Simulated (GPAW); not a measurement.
Two runs on KF (Carobbiite).

```cif
data_structure
_symmetry_space_group_name_H-M 'P 1'
_symmetry_Int_Tables_number 1
_cell_length_a 3.7786
_cell_length_b 3.7786
_cell_length_c 3.7786
_cell_angle_alpha 60.000
_cell_angle_beta 60.000
_cell_angle_gamma 60.000
_cell_volume 38.15
loop_
_atom_site_label
_atom_site_type_symbol
_atom_site_fract_x
_atom_site_fract_y
_atom_site_fract_z
_atom_site_occupancy
K1 K 0.00000 0.00000 0.00000 1
F2 F 0.50000 0.50000 0.50000 1
```

The cell and positions come from the Crystallography Open Database and are kept as given unless a step says otherwise.

The first (GPAW, G0W0 on PBE, PAW, 6×6×6 mesh, 200 bands, screening to 175 eV, Godby-Needs plasmon pole) moved the gap on the mesh from 6.18 eV to 9.61 eV.

Question: What gap does the second give (GPAW, G0W0 on PBE, PAW, 6×6×6 mesh, 200 bands, screening to 175 eV, full frequency, Hilbert transform)?

9.72 eV, that is +0.11 eV from the first. The treatment of frequency matters here.

These stock PAW sets were not made for GW.

In the G0W0 run levels were corrected at 1 k point alone, so a gap called «on the mesh» is the least over those, and an edge elsewhere would be missed.

Wall times in the study that this comes from, which may hold more runs than are used here (GPAW, PBE, KF, 2 atoms, k-mesh 6×6×6, cutoff 600 eV), all on 4 MPI ranks of Arm Neoverse V1, shared host:

| run | bands | screening cutoff | frequencies | wall time |
| --- | --- | --- | --- | --- |
| states at fixed density | 210 | – | – | 15 s |
| G0W0 | 200 | 175 eV | plasmon pole | 3.9 min |
| G0W0 | 200 | 175 eV | full frequency | 5.4 min |

Each time is that of one step. Some steps read the files of earlier runs, which need not all be listed here.

[Paths, hosts, dates, memory and timing lines, banners, echoed tables and standing remarks are left out of the program output.]

[Logs are printed without paths, hosts, clocks, repeated set-up lines and the standing remarks that a program may print on its own settings, such as how far it seeks lower states.]

[Runs of the session that timed out or met a known fault of the program may be left out.]

[Hosts, paths, dates, database ids (printed as entryN), source tags and the programs' standing remarks are cut or masked in the printed files.]
